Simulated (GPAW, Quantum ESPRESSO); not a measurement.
# YNiC2 (Amm2): the C K absorption edge, part 4 of 4

Aim: the C K edge of YNiC2 (Amm2) by two routes, a Lanczos recursion (XSpectra) and a sum over empty bands (GPAW), to see which features are robust.

Quantum ESPRESSO 7.5 and GPAW 26.7.0; core-hole supercells, plane-wave PAW LDA.

So far. Step 8 (Spectrum with XCH, C atom 3 (Quantum ESPRESSO)): The total-energy difference is 286.74 eV. One term is added: -6.67 eV, since the hole is spin-paired here and a spin-polarised one costs that much less in the free atom (computed apart). The photon energy is then 280.07 eV. The functional leaves an error in such absolute values: in the free atom LDA prices this hole 2.9 eV below PBE (computed apart), and PBE is itself good to a few eV.

### Step 12. Spectrum with XCH, C atom 3 (GPAW)

Level of this step: X-ray absorption from dipole matrix elements to empty bands, plane-wave PAW LDA (GPAW).

The holes are 5.8 Å apart. The excited electron is kept in the cell, where it fills the lowest empty states and screens the hole. After the field has converged, empty bands are computed with the density fixed and the dipole matrix elements are summed.

File xas.py:

```python
import numpy as np
from ase import Atoms
from ase.parallel import parprint, paropen
from gpaw import GPAW, PW, FermiDirac, Mixer, MixerDif, setup_paths
from gpaw.test import gen
setup_paths.insert(0, '.')
gen('C', name='fch1s', xcname='LDA', corehole=(1, 0, 1), write_xml=True)
from gpaw.mpi import world
world.barrier()

atoms = Atoms('Y4Ni4C8',
    cell=[[-3.61051776, 4.48559162, 0],
     [3.61051776, 4.48559162, 0],
     [0, 0, -5.98246932]],
    scaled_positions=[[0, 0, 0.99686353],
     [0.25, 0.25, 0.49686353],
     [0.5, 0.5, 0.99686353],
     [0.75, 0.75, 0.49686353],
     [0.75, 0.25, 0.38656791],
     [0, 0.5, 0.88656791],
     [0.25, 0.75, 0.38656791],
     [0.5, 0, 0.88656791],
     [0.67368767, 0.17368767, 0.69678428],
     [0.92368767, 0.42368767, 0.19678428],
     [0.17368767, 0.67368767, 0.69678428],
     [0.42368767, 0.92368767, 0.19678428],
     [0.82631233, 0.32631233, 0.69678428],
     [0.07631233, 0.57631233, 0.19678428],
     [0.32631233, 0.82631233, 0.69678428],
     [0.57631233, 0.07631233, 0.19678428]],
    magmoms=[0.0, 0.0, 0.0, 0.0, 2.0, 2.0, 2.0, 2.0, 0.0, 0.0, 0.0, 0.0, 0.0, 0.0, 0.0, 0.0],
    pbc=True)
atoms.calc = calc = GPAW(legacy_gpaw=True, mode=PW(500, force_complex_dtype=True), xc='LDA', setups={8: 'fch1s'},
    kpts={'size': (3, 3, 3), 'gamma': True}, occupations=FermiDirac(0.1),
    charge=-1, mixer=MixerDif(0.05, 8, 50), maxiter=150,
    convergence={'density': 0.0001, 'eigenstates': 1e-6}, txt='scf.txt')
energy = atoms.get_potential_energy() + calc.get_reference_energy()
ef = calc.get_fermi_level()
out = dict(energy=energy, fermi=ef, forces=atoms.get_forces().tolist(), magmoms=atoms.get_magnetic_moments().tolist())
parprint(f'all-electron energy {energy:.4f} eV, Fermi level {ef:.4f} eV')
ev = np.array([[calc.get_eigenvalues(k, s) for k in range(len(calc.get_ibz_k_points()))] for s in range(calc.get_number_of_spins())])
out['homo'], out['lumo'], out['counts'] = ev[ev < ef].max(), ev[ev > ef].min(), sorted(set((ev < ef).sum((0, 2)).tolist()))
out['filled'] = (ev[:, 0] < ef).sum(1).tolist()

from ase.units import Ha
from gpaw.xas import dipole_matrix_elements
nb = int(calc.get_number_of_electrons() / 2) + 158
top, nb = nb, nb + 8 + nb // 12
nscf = calc.fixed_density(kpts={'size': (4, 4, 4), 'gamma': True}, nbands=nb,
    convergence={'bands': top, 'eigenstates': 5e-3}, maxiter=60, txt='nscf.txt')
cell = atoms.cell.array
ops = [cell.T @ U.T @ np.linalg.inv(cell.T) for U in nscf.wfs.kd.symmetry.op_scc]
E = np.arange(-6, 34, 0.1)
fwhm = np.interp(E, [4, 25], [0.9, 3.5])
Y, X, zero, highest = 0, 0, 1e9, 1e9
for spin in range(nscf.get_number_of_spins()):
    wfs = nscf.wfs
    mine = wfs.bd.get_slice()  # this rank's bands
    A = dipole_matrix_elements(wfs.setups[8])
    eps = np.zeros((wfs.kd.nibzkpts, nb))
    d = np.zeros((3, A.shape[1], wfs.kd.nibzkpts, nb), complex)
    for kpt in wfs.kpt_u:
        if kpt.s == spin and 8 in kpt.P_ani:
            eps[kpt.k, mine] = kpt.eps_n * Ha
            d[:, :, kpt.k, mine] = (kpt.weight * wfs.nspins / 2) ** 0.5 * np.inner(A, kpt.P_ani[8])
    world.sum(eps)
    world.sum(d)
    T = np.einsum('amkn,bmkn->abkn', d, d.conj()).real
    T = sum(np.einsum('ai,ijkn,bj->abkn', R, T, R) for R in ops) / len(ops)
    empty = eps > ef
    zero, highest = min(zero, eps[empty].min()), min(highest, eps[:, top - 1].min())
    lines = [(eps, T, empty)] if spin == 0 else lines + [(eps, T, empty)]
for eps, T, empty in lines:
    f = np.einsum('aakn->akn', T).reshape(3, -1)
    x = eps.ravel() - zero
    w = np.interp(x, E, fwhm) / 2.35482
    g = np.exp(-0.5 * ((E[:, None] - x) / w) ** 2) / (w * (2 * np.pi) ** 0.5)
    Y = Y + (f * empty.ravel()) @ g.T
    X = X + (f * ~empty.ravel()) @ g.T
out.update(E=E.round(2).tolist(), xas=Y.tolist(), xes=X.tolist(), zero=zero, valid=highest - zero, nk=len(eps), nb=nb)
for i in range(0, len(E), 10):
    parprint(f'{E[i]:7.2f}', *(f'{v:10.3e}' for v in Y[:, i]))
import json
with paropen('out.json', 'w') as f:
    json.dump(out, f)
```

Run with:

```bash
$ OMP_NUM_THREADS=1 mpirun -n 4 gpaw python xas.py
```

Numbers of over 12 decimals in the logs are rounded to 6 here.

The log of the run:

```text
Input parameters:
  charge: -1
  convergence: {density: 0.0001,
                eigenstates: 1e-06}
  kpts: {gamma: True,
         size: (3, 3, 3)}
  maxiter: 150
  mixer: {backend: pulay,
          beta: 0.05,
          method: difference,
          nmaxold: 8,
          weight: 50}
  mode: {ecut: 500.0,
         force_complex_dtype: True,
         name: pw}
  occupations: {fixmagmom: False,
                name: fermi-dirac,
                width: 0.1}
  setups: {8: fch1s}

Initialize ...

[... PAW data sets ...]

Reference energy: -541002.858475  # eV

Spin-polarized calculation.
Initial magnetic moment: 8.000000

[... convergence settings ...]
Symmetries present (total): 1
  [... symmetry matrices ...]

27 k-points: 3 x 3 x 3 Monkhorst-Pack grid
14 k-points in the irreducible part of the Brillouin zone
       k-points in crystal coordinates                weights
   0:     0.00000000    0.00000000    0.00000000          1/27
   1:     0.00000000    0.00000000    0.33333333          2/27
   2:     0.00000000    0.33333333   -0.33333333          2/27
   3:     0.00000000    0.33333333    0.00000000          2/27
   4:     0.00000000    0.33333333    0.33333333          2/27
   5:     0.33333333   -0.33333333   -0.33333333          2/27
   6:     0.33333333   -0.33333333    0.00000000          2/27
   7:     0.33333333   -0.33333333    0.33333333          2/27
   8:     0.33333333    0.00000000   -0.33333333          2/27
   9:     0.33333333    0.00000000    0.00000000          2/27
          ...
  13:     0.33333333    0.33333333    0.33333333          2/27

Wave functions: Plane wave expansion
  Cutoff energy: 500.000 eV
  Number of coefficients (min, max): 4906, 4933
  Pulay-stress correction: 0.000000 eV/Ang^3 (de/decut=0.000000)
  Using FFTW library
  Wavefunction extrapolation:
    Improved wavefunction reuse through dual PAW basis

Occupation numbers: Fermi-Dirac:
  width: 0.1000  # eV

Eigensolver
   Davidson(niter=2)

Densities:
  Coarse grid: 30*30*32 grid
  Fine grid: 60*60*64 grid
  Total Charge: 0.000000

Density mixing:
  Method: difference
  Backend: pulay
  Linear mixing parameter: 0.05
  old densities: 8
  Width of damping distribution: 1.1
  Damping of long wavelength oscillations: 50

[... Hamiltonian set-up ...]
Number of atoms: 16
Number of atomic orbitals: 132
Number of bands in calculation: 94
Number of valence electrons: 141
Bands to converge: occupied

... initialized

Initializing position-dependent things.

Density initialized from atomic densities
Creating initial wave functions:
  94 bands from LCAO basis set

           C        C

         C      Y C
          Ni       Ni

          CC Y     CC

               Y
         Ni       Ni

            Y

Atomic positions and initial magnetic moments

Positions:
   0 Y      0.000000    0.000000   -5.963705    ( 0.0000,  0.0000,  0.0000)
   1 Y      0.000000    2.242796   -2.972471    ( 0.0000,  0.0000,  0.0000)
   2 Y      0.000000    4.485592   -5.963705    ( 0.0000,  0.0000,  0.0000)
   3 Y      0.000000    6.728387   -2.972471    ( 0.0000,  0.0000,  0.0000)
   4 Ni    -1.805259    4.485592   -2.312631    ( 0.0000,  0.0000,  2.0000)
   5 Ni     1.805259    2.242796   -5.303865    ( 0.0000,  0.0000,  2.0000)
   6 Ni     1.805259    4.485592   -2.312631    ( 0.0000,  0.0000,  2.0000)
[...]
13 C      1.805259    2.927408   -1.177256    ( 0.0000,  0.0000,  0.0000)
  14 C      1.805259    5.170204   -4.168491    ( 0.0000,  0.0000,  0.0000)
  15 C     -1.805259    2.927408   -1.177256    ( 0.0000,  0.0000,  0.0000)

Unit cell:
           periodic     x           y           z      points  spacing
  1. axis:    yes   -3.610518    4.485592    0.000000    30     0.1875
  2. axis:    yes    3.610518    4.485592    0.000000    30     0.1875
  3. axis:    yes    0.000000    0.000000   -5.982469    32     0.1870

[...]
iter:  16  -164.060233c  -5.38  -3.49    -0.0860
iter:  17  -164.060189c  -5.86  -3.54    -0.0871
iter:  18  -164.060162c  -6.31c -3.62    -0.0881
iter:  19  -164.060112c  -5.52  -3.69    -0.0879
iter:  20  -164.060081c  -6.25c -4.19c   -0.0878

Converged after 20 iterations.

Dipole moment: (-0.004419, 0.137823, -7.855310) |e|*Ang

Total magnetic moment: (0.000000, 0.000000, -0.087843)
Local magnetic moments:
   0 Y  ( 0.000000,  0.000000,  0.008209)
   1 Y  ( 0.000000,  0.000000,  0.006507)
   2 Y  ( 0.000000,  0.000000,  0.008209)
   3 Y  ( 0.000000,  0.000000,  0.006507)
   4 Ni ( 0.000000,  0.000000,  0.017516)
   5 Ni ( 0.000000,  0.000000,  0.010127)
   6 Ni ( 0.000000,  0.000000,  0.004026)
   7 Ni ( 0.000000,  0.000000, -0.005066)
   8 C  ( 0.000000,  0.000000, -0.210878)
   9 C  ( 0.000000,  0.000000,  0.002020)
  10 C  ( 0.000000,  0.000000,  0.001176)
  11 C  ( 0.000000,  0.000000,  0.002130)
  12 C  ( 0.000000,  0.000000,  0.014725)
  13 C  ( 0.000000,  0.000000,  0.000923)
  14 C  ( 0.000000,  0.000000,  0.001125)
  15 C  ( 0.000000,  0.000000, -0.000039)

Energy contributions relative to reference atoms: (reference = -541002.858475)

Kinetic:        +94.461602
Potential:      -91.100293
External:        +0.000000
XC:            -166.533161
Entropy (-ST):   -0.166441
Local:           -0.805008
SIC:             +0.000000
--------------------------
Free energy:   -164.143301
Extrapolated:  -164.060081

Spin contamination: 0.495086 electrons
Showing only first 2 kpts
                      Up                     Down
 Kpt  Band  Eigenvalues  Occupancy  Eigenvalues  Occupancy
  0    68      8.29205    0.99998      8.26605    0.99998
  0    69      8.39414    0.99993      8.39945    0.99993
  0    70      9.55476    0.11970      9.44169    0.29639
  0    71      9.67208    0.04037      9.68113    0.03701

  1    68      8.24892    0.99998      8.21601    0.99999
  1    69      8.32025    0.99997      8.32519    0.99997
  1    70      9.84427    0.00746      9.81176    0.01030
  1    71      9.97072    0.00212      9.86726    0.00594

Fermi level: 9.35524

No gap
No difference between direct/indirect transitions

Forces in eV/Ang:
  0 Y    -0.05588   -0.03654    0.08348
  1 Y    -0.04406    0.09599    0.02290
  2 Y     0.05588   -0.03654    0.08348
  3 Y     0.04406    0.09599    0.02290
  4 Ni   -0.00000    0.23841   -0.13892
  5 Ni    0.00000   -0.32650    0.18671
  6 Ni   -0.00000   -0.04183    0.18996
[...]
13 C    -0.00000    0.08185   -0.17686
 14 C    -0.00000    0.24140   -0.02153
 15 C     0.00000    0.18416    0.06673
Scalar-relativistic atomic LDA calculation for C (Carbon, Z=6)
Core hole in 1s state (1s occupation: 1.0)
300 radial gridpoints.
|------------------------------------------------|
|------------------------------------------------|
[... the atom generator's iteration count ...]

Energy contributions:
-------------------------
Kinetic:      +26.191319
XC:            -3.250568
Potential:    -49.301465
-------------------------
Total:        -26.360713

state      eigenvalue         ekin         rmax
-----------------------------------------------
1s^1.0 :   -12.242791    17.075241        0.169
2s^2.0 :    -1.088966     2.357774        1.067
2p^2.0 :    -0.788324     2.200265        0.916
-----------------------------------------------
(units: Bohr and Hartree)

Generating PAW setup
Kinetic energy of the core from tauc = 17.083225
Cutoffs:
rc(s)=1.200
rc(p)=1.200
rc(d)=1.200
rc(vbar)=1.080
rc(comp)=1.200
rc(nct)=1.200

Kinetic energy of the core states: 17.075241
Charge: 1.0
Core electrons: 1.0
Valence electrons: 4.0
Pseudo-core charge: 0.009839
Shape function alpha=6.944
Pseudo-electron charge 3.948111
state    eigenvalue         norm
--------------------------------
2s(2) :    -1.088966     1.079442
*s    :    -0.088966
2p(2) :    -0.788324     0.889693
*p    :     0.211676
*d    :     0.000000
--------------------------------

Diagonalizing with gridspacing h=0.050

state   all-electron     PAW
-------------------------------
2s:      -1.088966    -1.089850
2p:      -0.788324    -0.789871
*d:                   -0.068511
*f:                   -0.014334
-------------------------------
all-electron energy -541166.9186 eV, Fermi level 9.3552 eV
  -6.00  1.520e-58  2.011e-59  2.594e-59
  -5.00  3.611e-42  4.889e-43  7.825e-43
  -4.00  9.313e-29  1.288e-29  2.636e-29
  -3.00  2.652e-18  3.737e-19  1.010e-18
  -2.00  8.714e-11  1.241e-11  4.608e-11
  -1.00  3.830e-06  5.248e-07  2.801e-06
  -0.00  4.458e-04  4.348e-05  3.478e-04
[...]
31.00  2.392e-04  2.956e-04  3.103e-04
  32.00  2.386e-04  3.518e-04  3.060e-04
  33.00  2.309e-04  3.808e-04  2.951e-04
```

The C K spectrum, C atom 3, excited-electron core hole (neutral cell) (energy from the lowest empty level; intensity scaled to a mean of 1 over the first 20 eV; polarised curves are means over the symmetry-equivalent atoms):

```
E (eV)  isotropic  ε ∥ x  ε ∥ y  ε ∥ z
 -2.00       0.00   0.00   0.00   0.00
 -1.25       0.00   0.00   0.00   0.00
 -0.50       0.10   0.15   0.02   0.12
  0.25       0.89   1.47   0.13   1.06
  1.00       1.71   2.66   0.36   2.10
  1.75       1.43   1.32   0.61   2.37
  2.50       0.95   0.62   0.35   1.90
  3.25       0.98   0.92   0.32   1.69
  4.00       1.22   1.77   0.60   1.29
  4.75       1.60   2.35   0.86   1.60
  5.50       1.62   2.39   0.92   1.56
  6.25       0.97   1.29   0.53   1.08
  7.00       0.48   0.52   0.29   0.64
  7.75       0.52   0.39   0.60   0.58
  8.50       0.89   0.63   1.10   0.94
  9.25       1.10   0.77   1.29   1.22
 10.00       1.09   0.70   1.40   1.16
 10.75       1.09   0.65   1.72   0.88
 11.50       1.12   0.66   1.99   0.71
 12.25       1.04   0.53   1.93   0.65
 13.00       0.93   0.37   1.81   0.62
 13.75       0.85   0.34   1.64   0.59
 14.50       0.79   0.37   1.39   0.61
 15.25       0.78   0.39   1.26   0.70
 16.00       0.79   0.39   1.23   0.75
 16.75       0.79   0.41   1.21   0.74
 17.50       0.79   0.50   1.18   0.71
 18.25       0.81   0.64   1.14   0.66
 19.00       0.83   0.77   1.10   0.60
 19.75       0.82   0.85   1.05   0.56
 20.50       0.78   0.84   0.95   0.53
 21.25       0.72   0.81   0.84   0.51
 22.00       0.68   0.79   0.74   0.50
 22.75       0.65   0.81   0.64   0.51
 23.50       0.64   0.84   0.57   0.51
 24.25       0.62   0.84   0.52   0.51
 25.00       0.60   0.79   0.49   0.52
 25.75       0.57   0.72   0.46   0.54
 26.50       0.55   0.63   0.44   0.57
 27.25       0.53   0.56   0.43   0.60
 28.00       0.51   0.50   0.42   0.61
 28.75       0.50   0.47   0.42   0.61
 29.50       0.51   0.46   0.45   0.61
 30.25       0.52   0.46   0.50   0.61
 31.00       0.55   0.47   0.58   0.61
 31.75       0.58   0.47   0.66   0.60
```

Main maxima below 24 eV (height): 1.2 eV (1.76), 5.2 eV (1.72), 9.5 eV (1.11), 11.4 eV (1.12) and 19.2 eV (0.83). 

The total-energy difference is 279.91 eV.

### Step 13. The two programs side by side

The line shapes differ (Lorentzian half width 0.4 eV up to 4 eV, rising linearly to 1.75 eV at 25 eV (not a setting of the program: the run's 0.4 eV curve was folded afterwards with a further Lorentzian above 4 eV), against Gaussian full width 0.9 eV up to 4 eV, rising linearly to 3.5 eV at 25 eV), so both get a further Gaussian of 1.5 eV full width before they are compared; the Lorentzian tails remain.

| E (eV) | XSpectra | GPAW |
| --- | --- | --- |
| -2.00 | 0.10 | 0.00 |
| -1.25 | 0.19 | 0.05 |
| -0.50 | 0.45 | 0.31 |
| 0.25 | 0.91 | 0.88 |
| 1.00 | 1.30 | 1.38 |
| 1.75 | 1.32 | 1.35 |
| 2.50 | 1.18 | 1.10 |
| 3.25 | 1.18 | 1.07 |
| 4.00 | 1.32 | 1.26 |
| 4.75 | 1.45 | 1.48 |
| 5.50 | 1.36 | 1.42 |
| 6.25 | 1.06 | 1.01 |
| 7.00 | 0.81 | 0.65 |
| 7.75 | 0.78 | 0.63 |
| 8.50 | 0.90 | 0.85 |
| 9.25 | 1.01 | 1.03 |
| 10.00 | 1.05 | 1.08 |
| 10.75 | 1.05 | 1.09 |
| 11.50 | 1.04 | 1.09 |
| 12.25 | 0.99 | 1.03 |
| 13.00 | 0.93 | 0.94 |
| 13.75 | 0.87 | 0.86 |
| 14.50 | 0.82 | 0.81 |
| 15.25 | 0.80 | 0.79 |
| 16.00 | 0.79 | 0.79 |
| 16.75 | 0.77 | 0.79 |
| 17.50 | 0.76 | 0.80 |
| 18.25 | 0.76 | 0.81 |
| 19.00 | 0.75 | 0.82 |
| 19.75 | 0.74 | 0.81 |
| 20.50 | 0.70 | 0.77 |
| 21.25 | 0.66 | 0.72 |
| 22.00 | 0.63 | 0.68 |
| 22.75 | 0.60 | 0.66 |
| 23.50 | 0.59 | 0.64 |
| 24.25 | 0.57 | 0.62 |
| 25.00 | 0.54 | 0.60 |
| 25.75 | 0.52 | 0.57 |
| 26.50 | 0.50 | 0.55 |
| 27.25 | 0.49 | 0.53 |
| 28.00 | 0.47 | 0.51 |
| 28.75 | 0.46 | 0.51 |
| 29.50 | 0.46 | 0.51 |
| 30.25 | 0.46 | 0.53 |
| 31.00 | 0.47 | 0.55 |
| 31.75 | 0.47 | 0.57 |

```
                                                                          XSpectra        GPAW
                                                k mesh of the spectrum       5×5×5       4×4×4
                                                           cutoff (eV)         585         500
highest intensity below 16 eV after the common broadening, eV (height)  4.8 (1.45)  5.0 (1.50)
                                    zero, corrected photon energy (eV)       280.1       279.9
                                    core time, hole field and spectrum      72 min           -
```

### Step 14. With and without the hole

XSpectra's curves. Both curves are counted from their own zero, so only the shift of weight within the empty states shows.

```csv
E (eV),no hole,XCH
-2.0,0.06,0.08
-1.0,0.10,0.16
0.0,0.37,0.67
1.0,0.80,1.48
2.0,1.16,1.17
3.0,0.88,1.05
4.0,0.96,1.20
5.0,1.24,1.57
6.0,1.81,1.18
7.0,1.27,0.62
8.0,0.67,0.72
9.0,0.93,1.05
10.0,1.13,1.05
11.0,1.01,1.11
12.0,1.05,1.11
13.0,0.88,0.98
14.0,0.85,0.84
15.0,0.85,0.81
16.0,0.95,0.82
17.0,0.85,0.81
18.0,0.98,0.75
19.0,1.00,0.84
20.0,1.07,0.86
21.0,0.97,0.71
22.0,0.97,0.61
23.0,0.87,0.64
24.0,0.80,0.68
25.0,0.82,0.56
26.0,0.78,0.54
27.0,0.70,0.52
28.0,0.67,0.47
29.0,0.56,0.41
30.0,0.55,0.47
31.0,0.60,0.47
32.0,0.60,0.55
```

With each curve scaled to its own mean, the area from −2 to 6 eV with the hole is 8.0 against 6.4, and the centre of weight from −1 to 20 eV moves by -0.7 eV: the hole pulls the absorber's empty states down.

### Step 15. Summary of results

```json
{"absorber and edge": "C K, atom 3 of the ground-state input (counted from 1)", "surroundings": "1 C at 1.37 Å, 1 Ni at 1.93 Å and 1 Ni at 1.98 Å (distorted trigonal planar, site symmetry m)", "highest intensity below 16 eV (XSpectra, narrow line)": "5.2 eV above the zero, height 1.60", "photon energy of the zero, with the added terms": "280.1 eV (raw 286.7 eV; LDA puts this hole about 3 eV below PBE, itself good to a few eV)"}
```

**Reading.** The two programs agree closely: 8 % r.m.s. remains over the first 14 eV after a relative shift of 0.0 eV, and their photon-energy zeros differ by 0.2 eV. In XSpectra the C K edge of atom 3, with 1 C at 1.37 Å, 1 Ni at 1.93 Å and 1 Ni at 1.98 Å (distorted trigonal planar, site symmetry m), has its highest intensity of the first 16 eV at 5.2 eV above the zero, near 285 eV in photon energy (LDA puts this hole about 3 eV below PBE, itself good to a few eV), 1.6 times the mean level of the first 20 eV (Lorentzian half width 0.4 eV). In XSpectra: With each curve scaled to its own mean, the area from −2 to 6 eV with the hole is 8.0 against 6.4, and the centre of weight from −1 to 20 eV moves by -0.7 eV: the hole pulls the absorber's empty states down. In XSpectra, at the C K edge of atom 3 polarisation matters most near 0.8 eV, where the curves differ by 1.9 on this scale. 3 further runs of this session are left out of this account as redundant. The starting moments shrank to 0.00 μB or less, so this is hardly a magnetic state. The holes are only 5.8 Å apart, so the shape is probably not converged with cell size; no larger cell was run here. The structure is a computed Materials Project entry and may be a hypothetical form.

[Banner, clock and machine lines of the logs are left out without a mark of their own.]

[Logs are printed without paths, hosts, clocks, repeated set-up lines and the standing remarks that a program may print on its own settings, such as how far it seeks lower states.]

[Hosts, paths, dates, database ids (printed as entryN), source tags and the programs' standing remarks are cut or masked in the printed files.]

[Lists of maxima count a maximum above −3 eV only where it reaches 4 % of the highest in the window and stands out from its surroundings by 2 % of it (1.5 % where it reaches 55 %); shoulders and weaker maxima are passed over, and of the rest the first, up to two pre-edge ones and the few strongest are named.]
